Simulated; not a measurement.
# Cost against accuracy in the optics of BaS, part 2 of 2

Settings are changed, step by step, from a base run on BaS.

DFT, PBE, plane-wave PAW, default files, scalar-relativistic, independent-particle optical response without local fields.

So far, electronic dielectric constant ε∞, mean over x, y and z (by symmetry where fewer were run): step 2 (spectrum) 5.22.

In doubt: masses and optical values from hybrid runs of this build are listed as unsure, which bears on optical spectra.

## (6) Functional r2SCAN

The geometry of step 2 again, with the functional and the cutoff changed.

One rung up from the GGA: a meta-GGA.

This step: DFT, r2SCAN, plane-wave PAW, default files, scalar-relativistic, independent-particle optical response without local fields.

File input.yaml:

```yaml
crystal:
  lattice:
    - [0.0, 3.19375, 3.19375]
    - [3.19375, 0.0, 3.19375]
    - [3.19375, 3.19375, 0.0]
  atoms:
    - { symbol: Ba, position: [0.0, 0.0, 0.0] }
    - { symbol: S, position: [0.5, 0.5, 0.5] }
kpoints:
  mp_grid: { grid: [6, 6, 6] }
scf:
  occupations: { method: fixed }
hamiltonian:
  xc: r2scan
  pseudopotentials: { kind: paw }
output:
  optics:
    e_range: [0, 20]
    de: 0.05
    sigma: 0.1
    nscf_kmesh: { grid: [8, 8, 8] }
    bands: { spectra_wanted_up_to: 20 }
```

Total energies of two functionals don't compare. The cutoff isn't typed and follows the default for these files.

Run with:

```bash
$ dft run input.yaml --threads 4 --pin off --max-ram 8192MiB --backend cpu --events-out ev --progress --plain --runs-dir out
```

Numbers of over 12 decimals in the logs are rounded to 6 here.

What it wrote:

```text
[...]
Crystal: 2 atoms, lattice volume = 65.153 Å³
Basis set: ecut = 500 eV, 1639 PW (Γ), exchange–correlation on 144×144×144 points (64 copies of the dense FFT grid, shifted against one another)
Bands: 12, of which v1, the nominal top of the filled ones, is band 8 counted from 1 (7 counted from 0)
[...]
k-points: 16 of 216
[...]
SCF 1 converged in 9 iterations: F = -6875.128595 eV  dr2 = 8.44e-14
[...]
SCF converged after 9 iterations
Free energy (F): -6875.128595 eV
[...]
Fermi energy:    5.555593 eV
[...]
(head of the table of spectra)
# eps_inf(xx yy zz) = 4.688129 4.688129 4.688129
# eps_inf_bands = all
# eps_inf_summed_bands(xx yy zz) = 4.676139 4.676139 4.676139
# eps_inf_completed(xx yy zz) = 4.688129 4.688129 4.688129
# k_sum = mesh_cells
# eps2_relative_error = 0.0042
# eps_inf_relative_error = 0.0038
# f_sum_n_eff(xx yy zz) = 15.568851 15.568851 15.568851 of n_electrons = 16.000000
# f_sum_n_eff_momentum_only(xx yy zz) = 14.435874 14.435874 14.435874
# n_bands = 35
# n_bands_set_by = photon_energy
# valid_up_to_ev = 22.378845
# evaluated_top_ev = 52.450000
# all_electron_strengths = true
# band_completion = completed
# lanczos_steps = 7
# wanted_up_to_ev = 20.000000
# change_inside_cells = 0.0001 (estimated)
```

Wall time 6.9 s (4 threads of AMD EPYC 9R14 (Zen 4), shared host); peak memory 0.9 GiB; 26 s of CPU time.

Read-outs, printed or worked out from the files:

| Item | Value |
| --- | --- |
| electronic dielectric constant ε∞, mean over x, y and z (by symmetry where fewer were run) | 4.688 |
| absorption onset, first axis (α over 10⁴ cm⁻¹, or the direct gap if that lies higher) | 2.657 eV |
| main peak of Im epsilon, first axis | 7.199 eV |
| centre of weight of the strongest loss peak in the window | 11.49 eV |
| photocurrent from vertical transitions in a film 500 nm thick on a perfect mirror (two passes), AM1.5G, no front reflection, all carriers collected | 4.363 mA/cm² |
| least direct gap on the mesh | 2.657 eV |
| spectra valid up to | 22.38 eV |
| program's estimate of the k-sum error in Im epsilon | 0.42 % |
| electrons in the f-sum | 15.57 |

The Im ε has structure finer than the step of the table below, so its rows give means over 1 eV, whole bins alone (the curve runs from 0 to 20 eV). Peaks (eV: height): base run 5.8: 7.88, 6.7: 8.60, 7.5: 6.03, 17.6: 3.11; functional r2SCAN 6.4: 7.11, 7.2: 7.89, 8.2: 5.82, 18.4: 2.90.

The runs together. Im ε against photon energy; means over each step:

| photon energy (eV) | base run | functional r2SCAN |
| --- | --- | --- |
| 1 | 0 | 0 |
| 2 | 0.191 | 1.7e-4 |
| 3 | 1.96 | 1.22 |
| 4 | 3.11 | 2.21 |
| 5 | 5.00 | 3.26 |
| 6 | 7.30 | 5.88 |
| 7 | 6.69 | 6.90 |
| 8 | 3.83 | 5.13 |
| 9 | 2.27 | 2.52 |
| 10 | 1.30 | 2.07 |
| 11 | 0.555 | 1.02 |
| 12 | 0.707 | 0.509 |
| 13 | 1.37 | 1.03 |
| 14 | 1.78 | 1.40 |
| 15 | 2.06 | 1.85 |
| 16 | 1.82 | 1.88 |
| 17 | 2.33 | 1.75 |
| 18 | 2.38 | 2.31 |
| 19 | 1.24 | 2.22 |

ε∞ goes from 5.22 to 4.69, the least direct gap goes from 2.31 to 2.66 eV, the onset goes from 2.31 to 2.66 eV and the main peak goes from 6.63 to 7.20 eV, at 1.6 times the base run's time.

## (7) Static response with local fields, r2SCAN

A static field by perturbation theory: the induced potential is included, and the Born charges come with it.

This step: DFT, r2SCAN, plane-wave PAW, default files, scalar-relativistic, static field response by perturbation theory with local fields.

input.yaml, the sections that differ from step 6:

```yaml
dielectric: {}
# crystal, kpoints, scf, hamiltonian: as in step 6
# output: removed
```

What it wrote:

```text
[...]
Crystal: 2 atoms, lattice volume = 65.153 Å³
Basis set: ecut = 500 eV, 1639 PW (Γ), exchange–correlation on 144×144×144 points (64 copies of the dense FFT grid, shifted against one another)
Bands: 12, of which v1, the nominal top of the filled ones, is band 8 counted from 1 (7 counted from 0)
[...]
k-points: 30 of 216 (irreducible under 8 space group operations, time reversal used)
[...]
SCF 1 converged in 8 iterations: F = -6875.128595 eV  dr2 = 8.24e-12
[...]
DFPT response loops at Γ: preconditioner auto → none (the input reference at scf.mixing.eps_inf says where Resta's filter doesn't serve); β = 0.50; Broyden in place of MSR1
[...]
Bands: 9, of which v1, the nominal top of the filled ones, is band 8 counted from 1 (7 counted from 0)
k-points: 28 of 216 (irreducible under 12 space group operations)
[...]
SCF 1 converged in 3 iterations: F = -6875.125798 eV  dr2 = 2.80e-8
[...]
SCF converged after 8 iterations
Free energy (F): -6875.128595 eV
[...]
Fermi energy:    5.555595 eV
[...]
ε∞ (high-frequency dielectric tensor):
[...]
solved inside a basis spanned on kpoints, on 6×6×6 k-points, its susceptibility summed on 10×10×10: ε∞ is read to err by 1.2e-2, Z* by 1.2e-2 e (field_mesh: kpoints solves on kpoints); Z* is corrected for what the basis lacks
```

The job ended after 14 s (4 threads; peak memory 1 GiB).

Read-outs, printed or worked out from the files:

```
electronic dielectric constant ε∞, mean over x, y and z (by symmetry where fewer were run) : 4.414
```

ε∞ with local fields:

```
4.41 0.00 0.00
0.00 4.41 0.00
0.00 0.00 4.41
```

Diagonal elements. Born, by row:

| atom | Z*xx (e) | Z*yy (e) | Z*zz (e) |
| --- | --- | --- | --- |
| Ba1 | 2.564 | 2.564 | 2.564 |
| S2 | -2.564 | -2.564 | -2.564 |

The ε∞ with local fields is isotropic, 4.41.

## (8) Runs side by side

Missteps, static runs and runs along another axis are left out of this table.

Times are for 4 threads of AMD EPYC 9R14 (Zen 4), shared host. The series side by side:

| no. | run | electronic dielectric constant ε∞, mean over x, y and z (by symmetry where fewer were run) | least direct gap on the mesh (eV) | time | memory (GiB) |
| --- | --- | --- | --- | --- | --- |
| 1 | spectrum | 5.223 | 2.311 | 4.3 s | 0.70 |
| 2 | base functional on a coarse mesh, 6×6×6 (k not converged) | 5.000 | 2.310 | 1.2 s | 0.35 |
| 3 | hybrid HSE06 (k not converged) | 4.129 | 3.242 | 2.5 min | 1.4 |
| 4 | functional LDA | 5.534 | 2.116 | 4.4 s | 0.71 |
| 5 | functional r2SCAN | 4.688 | 2.657 | 6.9 s | 0.90 |

## (9) What came out

| Quantity | Value |
| --- | --- |
| electronic dielectric constant ε∞, mean over x, y and z (by symmetry where fewer were run) (independent particles) | 5.22 |
| absorption onset, first axis (α over 10⁴ cm⁻¹, or the direct gap if that lies higher) | 2.31 eV |
| main peak of Im epsilon, first axis | 6.63 eV |
| photocurrent from vertical transitions in a film 500 nm thick on a perfect mirror (two passes), AM1.5G, no front reflection, all carriers collected | 8.68 mA/cm² |
| electronic dielectric constant ε∞, mean over x, y and z (by symmetry where fewer were run) (static response with local fields, r2SCAN) | 4.41 |

In words: ε∞ moves most in “hybrid HSE06, against base functional on a coarse mesh, 6×6×6” (-17 %), “functional r2SCAN” (-10 %) and “functional LDA” (+6 %). Absorption passes 10⁴ cm⁻¹ from the direct gap on, 2.31 eV, inside the visible range. Across the runs of step 8 the electronic dielectric constant ε∞, mean over x, y and z (by symmetry where fewer were run) runs from 4.13 (hybrid HSE06 (k not converged)) to 5.53 (functional LDA), while the wall time spans a factor of 127. In the base spectrum excitons and phonon-assisted transitions are missing, and so are local fields; PBE gaps are as a rule too small, which pulls the onset down and ε∞ up. In the base run ε includes the program's bounded estimate of what the bands above those summed add. Spin-orbit coupling is left out although heavy atoms are present.

[Logs are printed without paths, hosts, clocks, repeated set-up lines and the standing remarks that a program may print on its own settings, such as how far it seeks lower states.]

[Hosts, paths, dates, database ids (printed as entryN), source tags and the programs' standing remarks are cut or masked in the printed files.]
